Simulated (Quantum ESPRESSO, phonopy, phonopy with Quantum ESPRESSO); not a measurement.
# AlAs (F-43m): phonons against volume, part 2 of 2

Wanted: mode Grüneisen parameters of AlAs and a free-energy fit over volumes.

Experimental results on record:
- heat capacity C_P per formula unit 45.8 J/mol/K and bulk modulus 77 GPa near room temperature (given in “High-Throughput Prediction of Finite-Temperature Properties using the Quasi-Harmonic Approximation”, 2016, arXiv:1603.06924)

Quantum ESPRESSO 7.5; DFT PBE, scalar-relativistic, plane waves, GBRV ultrasoft pseudopotentials.

So far. Step 16 (Phonons, V/V0 0.985): No mode is imaginary beyond numerical noise along the path. The highest zone-centre mode (no LO–TO term) moved by +1.8 % for a volume change of -1.5 %. Step 16 (Phonons, V/V0 0.985): The time given is that of the 2 pw.x runs on displaced cells behind this step.

### Step 17. Ground state at this cell, V/V0 1.03

This step: DFT PBE, scalar-relativistic, plane waves, GBRV ultrasoft pseudopotentials (Quantum ESPRESSO 7.5).

System of this step: AlAs. It takes space group F-43m (No. 216, cubic). The conventional cell has a = 5.790 Å, b = 5.790 Å, c = 5.790 Å, α = 90.00°, β = 90.00°, γ = 90.00°. Nearest to Al lie 4 As at 2.51 Å. Nearest to As lie 4 Al at 2.51 Å. Farther neighbours are not listed.

scf.in reads:

```
&control
   calculation = 'scf'
   prefix = 'x'
   outdir = './tmp'
   pseudo_dir = './pseudo'
   tprnfor = .true.
   tstress = .true.
/
&system
   ibrav = 0
   nat = 2
   ntyp = 2
   ecutwfc = 40.0
   ecutrho = 240.0
   occupations = 'fixed'
   nbnd = 6
/
&electrons
   conv_thr = 1.0d-12
   mixing_beta = 0.7
   electron_maxstep = 100
/
ATOMIC_SPECIES
 Al     26.9815  Al.upf
 As     74.9216  As.upf
CELL_PARAMETERS angstrom
     0.000000000    2.895174970    2.895174970
     2.895174970    0.000000000    2.895174970
     2.895174970    2.895174970    0.000000000
ATOMIC_POSITIONS crystal
 Al     0.000000000   0.000000000   0.000000000
 As     0.250000000   0.250000000   0.250000000
K_POINTS automatic
 8 8 8 0 0 0
```

Command:

```bash
$ OMP_NUM_THREADS=1 mpirun -n 4 pw.x -nk 4 -in scf.in > scf.out
```

It took 3.2 s on 4 MPI ranks of Intel Xeon 6975P-C (Granite Rapids), shared host.

The run ends at a pressure of -1.86 GPa.

### Step 18. Zone-centre response

ph.in reads:

```
phonons
&inputph
   prefix = 'x'
   outdir = './tmp'
   fildyn = 'x.dyn'
   tr2_ph = 1.0d-18
   epsil = .true.
/
0.000000000 0.000000000 0.000000000
```

scf.in is that of step 17.

Command:

```bash
$ OMP_NUM_THREADS=1 mpirun -n 4 ph.x -nk 4 -in ph.in > ph.out
```

Elapsed: 21 s, on 4 MPI ranks.

The Born charges sum to zero within 0.081 e; the rest is removed before use. Acoustic frequencies in this log differ from zero by the error of the sum rule, which ph.x does not impose.

### Step 19. A displaced supercell

System of this step: AlAs. The cell holds 54 atoms: 27 Al and 27 As. Its edges and angles: a = 12.283 Å, b = 12.283 Å, c = 12.283 Å, α = 60.0°, β = 60.0°, γ = 60.0°. It derives from AlAs, repeated 3×3×3.

disp-00001.in reads:

```
&control
   calculation = 'scf'
   prefix = 'x'
   outdir = './tmp'
   pseudo_dir = './pseudo'
   tprnfor = .true.
   disk_io = 'none'
/
&system
   ibrav = 0
   nat = 54
   ntyp = 2
   ecutwfc = 40.0
   ecutrho = 240.0
   occupations = 'fixed'
   nbnd = 110
/
&electrons
   conv_thr = 1.0d-11
   mixing_beta = 0.7
   electron_maxstep = 100
/
ATOMIC_SPECIES
 Al     26.9815  Al.upf
 As     74.9216  As.upf
CELL_PARAMETERS angstrom
     0.000000000    8.685524911    8.685524911
     8.685524911    0.000000000    8.685524911
     8.685524911    8.685524911    0.000000000
ATOMIC_POSITIONS crystal
 Al     0.001628242   0.000000000   0.000000000
 Al     0.333333333   0.000000000   0.000000000
 Al     0.666666667   0.000000000   0.000000000
 Al     0.000000000   0.333333333   0.000000000
 Al     0.333333333   0.333333333   0.000000000
 Al     0.666666667   0.333333333   0.000000000
 Al     0.000000000   0.666666667   0.000000000
 Al     0.333333333   0.666666667   0.000000000
[... 42 atom lines left out ...]
 As     0.750000000   0.416666667   0.750000000
 As     0.083333333   0.750000000   0.750000000
 As     0.416666667   0.750000000   0.750000000
 As     0.750000000   0.750000000   0.750000000
K_POINTS automatic
 2 2 2 0 0 0
```

Command:

```bash
$ OMP_NUM_THREADS=1 mpirun -n 2 pw.x -nk 2 -in disp-00001.in > disp-00001.out
```

Wall time 19 min (2 MPI ranks); 37 min of CPU time.

### Step 20. Phonons, V/V0 1.03

This step: DFT PBE, scalar-relativistic, plane waves, GBRV ultrasoft pseudopotentials (phonopy with Quantum ESPRESSO 4.10.0 / 7.5).

It took 20 min on 4 threads.

No mode is imaginary beyond numerical noise along the path. The highest zone-centre mode (no LO–TO term) moved by -3.4 % for a volume change of +3.0 %.

The time given is that of the 2 pw.x runs on displaced cells behind this step.

### Step 21. Ground state at this cell, V/V0 0.97

This step: DFT PBE, scalar-relativistic, plane waves, GBRV ultrasoft pseudopotentials (Quantum ESPRESSO 7.5).

System of this step: AlAs. The structure is cubic, space group F-43m (No. 216). The conventional cell has a = 5.676 Å, b = 5.676 Å, c = 5.676 Å, α = 90.00°, β = 90.00°, γ = 90.00°. Nearest to Al lie 4 As at 2.46 Å. As has 4 Al at 2.46 Å nearest. Farther neighbours are not listed.

Changes to scf.in since step 18:

```diff
@@ -26,5 +26,5 @@
 CELL_PARAMETERS angstrom
-     0.000000000    2.895174970    2.895174970
-     2.895174970    0.000000000    2.895174970
-     2.895174970    2.895174970    0.000000000
+     0.000000000    2.837829629    2.837829629
+     2.837829629    0.000000000    2.837829629
+     2.837829629    2.837829629    0.000000000
 ATOMIC_POSITIONS crystal
```

Command:

```bash
$ OMP_NUM_THREADS=1 mpirun -n 4 pw.x -nk 4 -in scf.in > scf.out
```

Elapsed: 3 s, on 4 MPI ranks; 11 s of CPU time.

The run ends at a pressure of 2.19 GPa.

### Step 22. Born charges and dielectric tensor

ph.in is that of step 18.

scf.in is that of step 21.

Command:

```bash
$ OMP_NUM_THREADS=1 mpirun -n 4 ph.x -nk 4 -in ph.in > ph.out
```

Wall time 20 s (4 MPI ranks); 79 s of CPU time.

The Born charges sum to zero within 0.074 e; the rest is removed before use. Acoustic frequencies in this log differ from zero by the error of the sum rule, which ph.x does not impose.

### Step 23. A displaced supercell

System of this step: AlAs. The cell holds 54 atoms: 27 Al and 27 As. Its edges and angles: a = 12.040 Å, b = 12.040 Å, c = 12.040 Å, α = 60.0°, β = 60.0°, γ = 60.0°. It derives from AlAs, repeated 3×3×3.

Changes to disp-00001.in since step 19:

```diff
@@ -26,7 +26,7 @@
 CELL_PARAMETERS angstrom
-     0.000000000    8.685524911    8.685524911
-     8.685524911    0.000000000    8.685524911
-     8.685524911    8.685524911    0.000000000
+     0.000000000    8.513488886    8.513488886
+     8.513488886    0.000000000    8.513488886
+     8.513488886    8.513488886    0.000000000
 ATOMIC_POSITIONS crystal
- Al     0.001628242   0.000000000   0.000000000
+ Al     0.001661145   0.000000000   0.000000000
  Al     0.333333333   0.000000000   0.000000000
```

Command:

```bash
$ OMP_NUM_THREADS=1 mpirun -n 2 pw.x -nk 2 -in disp-00001.in > disp-00001.out
```

Elapsed: 16 min, on 2 MPI ranks; 32 min of CPU time.

### Step 24. Lattice dynamics at this volume, V/V0 0.97

This step: DFT PBE, scalar-relativistic, plane waves, GBRV ultrasoft pseudopotentials (phonopy with Quantum ESPRESSO 4.10.0 / 7.5).

The job ended after 16 min (4 threads; 63 min of CPU time).

No mode is imaginary beyond numerical noise along the path. The highest zone-centre mode (no LO–TO term) moved by +3.6 % for a volume change of -3.0 %.

The time given is that of the 2 pw.x runs on displaced cells behind this step.

### Step 25. Self-consistent run, V/V0 1.05

This step: DFT PBE, scalar-relativistic, plane waves, GBRV ultrasoft pseudopotentials (Quantum ESPRESSO 7.5).

System of this step: AlAs. It takes space group F-43m (No. 216, cubic). The conventional cell has a = 5.828 Å, b = 5.828 Å, c = 5.828 Å, α = 90.00°, β = 90.00°, γ = 90.00°. Nearest to Al lie 4 As at 2.52 Å. As has 4 Al at 2.52 Å nearest. Farther neighbours are not listed.

Changes to scf.in since step 22:

```diff
@@ -26,5 +26,5 @@
 CELL_PARAMETERS angstrom
-     0.000000000    2.837829629    2.837829629
-     2.837829629    0.000000000    2.837829629
-     2.837829629    2.837829629    0.000000000
+     0.000000000    2.913793971    2.913793971
+     2.913793971    0.000000000    2.913793971
+     2.913793971    2.913793971    0.000000000
 ATOMIC_POSITIONS crystal
```

Command:

```bash
$ OMP_NUM_THREADS=1 mpirun -n 4 pw.x -nk 4 -in scf.in > scf.out
```

Elapsed: 3.1 s, on 4 MPI ranks.

The run ends at a pressure of -2.95 GPa.

### Step 26. Zone-centre response

ph.in is that of step 22.

scf.in is that of step 25.

Command:

```bash
$ OMP_NUM_THREADS=1 mpirun -n 4 ph.x -nk 4 -in ph.in > ph.out
```

The job ended after 20 s (4 MPI ranks; 79 s of CPU time).

The Born charges sum to zero within 0.084 e; the rest is removed before use. Acoustic frequencies in this log differ from zero by the error of the sum rule, which ph.x does not impose.

### Step 27. Forces on a displaced cell

System of this step: AlAs. The cell holds 54 atoms: 27 Al and 27 As. Its edges and angles: a = 12.362 Å, b = 12.362 Å, c = 12.362 Å, α = 60.0°, β = 60.0°, γ = 60.0°. It derives from AlAs, repeated 3×3×3.

Changes to disp-00001.in since step 23:

```diff
@@ -26,7 +26,7 @@
 CELL_PARAMETERS angstrom
-     0.000000000    8.513488886    8.513488886
-     8.513488886    0.000000000    8.513488886
-     8.513488886    8.513488886    0.000000000
+     0.000000000    8.741381912    8.741381912
+     8.741381912    0.000000000    8.741381912
+     8.741381912    8.741381912    0.000000000
 ATOMIC_POSITIONS crystal
- Al     0.001661145   0.000000000   0.000000000
+ Al     0.001617838   0.000000000   0.000000000
  Al     0.333333333   0.000000000   0.000000000
```

Command:

```bash
$ OMP_NUM_THREADS=1 mpirun -n 2 pw.x -nk 2 -in disp-00001.in > disp-00001.out
```

It took 18 min on 2 MPI ranks; 36 min of CPU time.

### Step 28. Lattice dynamics at this volume, V/V0 1.05

This step: DFT PBE, scalar-relativistic, plane waves, GBRV ultrasoft pseudopotentials (phonopy with Quantum ESPRESSO 4.10.0 / 7.5).

Run time: 18 min. Hardware: 4 threads.

No mode is imaginary beyond numerical noise along the path. The highest zone-centre mode (no LO–TO term) moved by -5.5 % for a volume change of +5.0 %.

The time given is that of the 2 pw.x runs on displaced cells behind this step.

### Step 29. How the modes move with volume

This step: DFT PBE, scalar-relativistic, plane waves, GBRV ultrasoft pseudopotentials (phonopy 4.10.0).

Numbers from this step:

```
share of modes with a negative Grüneisen parameter : 0.326
```

Mean Grüneisen, by row:

```csv
T (K),heat-capacity-weighted mean,root mean square
50,-0.394,0.788
100,0.113,0.954
200,0.484,1.082
300,0.57,1.11
500,0.616,1.125
800,0.631,1.13
```

The mean mode Grueneisen parameter by wavenumber:

```csv
wavenumber (cm⁻¹),mean mode Grueneisen parameter
6,-
19,-0.757
32,-0.392
45,-0.417
57,-0.6
70,-0.618
83,-0.75
96,-0.752
108,-0.401
121,-0.13
134,-0.0531
147,0.976
159,0.98
172,0.975
185,1.03
198,1.03
210,1.01
223,-
236,-
249,-
261,-
274,-
287,-
300,1.79
312,1.66
325,1.47
338,1.32
351,1.15
363,1.06
376,1.03
```

Volume series, by row:

| V/V0 | V (Å³/atom) | pressure (GPa) | E - E0 (meV/atom) | gap (eV) | zero-point energy (meV/atom) | lowest on the path (cm⁻¹) | highest at Gamma without the LO-TO term (cm⁻¹) |
| --- | --- | --- | --- | --- | --- | --- | --- |
| 0.97 | 22.85 | 2.193 | 4.789 | 1.443 | 43.91 | 0 | 359.1 |
| 0.985 | 23.21 | 1.055 | 1.186 | 1.469 | 43.24 | 0 | 352.9 |
| 1 | 23.56 | 0.004 | 0 | 1.494 | 42.57 | 0 | 346.8 |
| 1.015 | 23.91 | -0.965 | 1.043 | 1.518 | 41.91 | 0 | 340.9 |
| 1.03 | 24.27 | -1.86 | 4.138 | 1.51 | 41.27 | 0 | 335.1 |
| 1.05 | 24.74 | -2.946 | 11.19 | 1.366 | 40.42 | 0 | 327.8 |

The optical frequency at Gamma without the LO-TO term, mode 4 by V/V0:

```csv
V/V0,"optical frequency at Gamma without the LO-TO term, mode 4 (cm⁻¹)"
0.9700,359
0.9850,353
1.0000,347
1.0150,341
1.0300,335
1.0500,328
```

Grüneisen at points, by row:

```
point  branch  frequency (cm⁻¹)  mode Grüneisen parameter
    Γ       4             346.8                      1.15
    Γ       6             380.6                      1.06
    X       1              97.5                     -1.28
    X       3             210.3                       1.1
    X       4             305.4                       1.8
    X       6               371                      0.97
    U       1                98                     -1.08
    U       2             130.8                     -0.42
    U       3             194.8                      1.18
    U       4             310.7                      1.63
    U       5             314.4                      1.66
    U       6             352.2                      1.13
    K       1                98                     -1.08
    K       2             130.8                     -0.42
    K       3             194.8                      1.18
    K       4             310.7                      1.63
    K       5             314.4                      1.66
    K       6             352.2                      1.13
    L       1              75.3                     -1.21
    L       3             206.4                      0.87
    L       4             329.9                      1.42
    L       6             349.3                      1.16
    W       1             117.4                     -0.58
    W       2             122.9                     -0.45
    W       3             190.3                      1.21
    W       4             307.6                      1.77
    W       5             332.7                      1.55
    W       6             333.7                      1.09
```

### Step 30. Quasi-harmonic fit by phonopy

Numbers from this step:

```
volume expansion coefficient at 300 K : 14.35 1e-6/K
isothermal bulk modulus at 300 K      : 64.49 GPa
C_P at 300 K                          : 22.27 J/mol-atom/K
Grüneisen parameter at 300 K          : 0.595
```

Energy (each curve on its own zero) against volume; values in meV/atom:

```csv
volume (Å³/atom),static,F at 0 K,F at 300 K,F at 900 K
22.854,4.79,6.48,7.1,10.6
23.207,1.19,2.2,2.65,4.89
23.561,0,0.35,0.56,1.46
23.914,1.04,0.74,0.67,0.15
24.267,4.14,3.18,2.8,0.78
24.739,11.2,9.39,8.56,4.49
```

Phonopy-qha, vinet fit of F(V) at each temperature; no electronic free energy. Qha vinet, by row:

| T (K) | fitted volume (Å³/atom) | alpha_V (1e-6/K) | B_T (GPa) | C_P (J/mol-atom/K) | Grueneisen |
| --- | --- | --- | --- | --- | --- |
| 100 | 23.67 | 1.89 | 65.97 | 11.99 | 0.148 |
| 150 | 23.68 | 7.04 | 65.65 | 16.69 | 0.3951 |
| 200 | 23.69 | 10.62 | 65.28 | 19.53 | 0.5069 |
| 250 | 23.7 | 12.87 | 64.89 | 21.22 | 0.5632 |
| 300 | 23.72 | 14.35 | 64.49 | 22.27 | 0.5954 |
| 350 | 23.74 | 15.38 | 64.08 | 22.96 | 0.6158 |
| 400 | 23.75 | 16.13 | 63.68 | 23.44 | 0.6299 |
| 450 | 23.77 | 16.72 | 63.28 | 23.78 | 0.6403 |
| 500 | 23.79 | 17.19 | 62.88 | 24.03 | 0.6484 |
| 550 | 23.82 | 17.59 | 62.49 | 24.23 | 0.655 |
| 600 | 23.84 | 17.94 | 62.1 | 24.39 | 0.6605 |
| 650 | 23.86 | 18.25 | 61.71 | 24.51 | 0.6654 |
| 700 | 23.88 | 18.53 | 61.33 | 24.62 | 0.6697 |
| 750 | 23.9 | 18.79 | 60.95 | 24.71 | 0.6736 |
| 800 | 23.92 | 19.03 | 60.58 | 24.78 | 0.6773 |
| 850 | 23.95 | 19.26 | 60.22 | 24.85 | 0.6806 |

Volume expansion coefficient, phonopy-qha, Vinet against temperature:

temperature (K), volume expansion coefficient, phonopy-qha, Vinet (1e-6/K) and a bar from the least value:
```
       75       -0.6 
      100        1.9 ####
      125        4.6 ########
      150        7.0 ###########
      175        9.0 ##############
      225       11.9 ###################
      250       12.9 ####################
      275       13.7 #####################
      300       14.3 ######################
      325       14.9 #######################
      350       15.4 ########################
      375       15.8 #########################
      400       16.1 #########################
      425       16.4 ##########################
      450       16.7 ##########################
      500       17.2 ###########################
      525       17.4 ###########################
      550       17.6 ###########################
      575       17.8 ############################
      600       17.9 ############################
      625       18.1 ############################
      650       18.2 ############################
      675       18.4 #############################
      700       18.5 #############################
      725       18.7 #############################
      775       18.9 #############################
      800       19.0 #############################
      825       19.1 ##############################
      850       19.3 ##############################
      875       19.4 ##############################
```

The fit gives a volume expansion of 14.3 × 10⁻⁶/K at 300 K.

### Step 31. What came out

```json
{"volume expansion coefficient at 300 K": "14.35 1e-6/K", "isothermal bulk modulus at 300 K": "64.49 GPa", "C_P at 300 K": "22.27 J/mol-atom/K", "Grüneisen parameter at 300 K": "0.595", "mean mode Grüneisen parameter at 300 K": "0.57"}
```

Near room temperature AlAs expands by 14.3 × 10⁻⁶/K in volume by PBE, with C_P = 22.3 J/(mol K) per mole of atoms and B_T = 64.5 GPa. C_P at room temperature is 89 % of the classical 3R an atom, so the stiffest modes are still partly frozen out. A measured bulk modulus near room temperature is 77 GPa (arXiv:1603.06924); the calculated 64.5 GPa differs by -16 %. The table does not say whether its value is isothermal or adiabatic. A measured heat capacity per formula unit near room temperature is 45.8 J/mol/K (arXiv:1603.06924); the calculated 44.5 J/mol/K differs by -3 %. The heat-capacity-weighted Grüneisen parameter goes from -0.394 at 50 K to 0.631 at 800 K; 33 % of the modes stiffen on expansion. Weighting γ by the density of states and each mode's heat capacity at 300 K, the lowest third of the frequency range (cuts at 130 and 260 cm⁻¹) pulls the cell inward, while the rest pushes it outward. Among the labelled points γ is largest for branch 4 at X (305 cm⁻¹, 1.8) and most negative for branch 1 at X (97.5 cm⁻¹, -1.3). The supercell is 10 Å across at its narrowest and was not tested against a larger one: only its own wavevectors are exact, and acoustic branches between them, with the entropy at low temperature, can be off.

[Logs are printed without paths, hosts, clocks, repeated set-up lines and the standing remarks that a program may print on its own settings, such as how far it seeks lower states.]

[Hosts, paths, dates, database ids (printed as entryN), source tags and the programs' standing remarks are cut or masked in the printed files.]

[A step with changed settings may run another functional than the one named; its input shows which.]

[Of the runs on displaced cells, only some may be shown.]
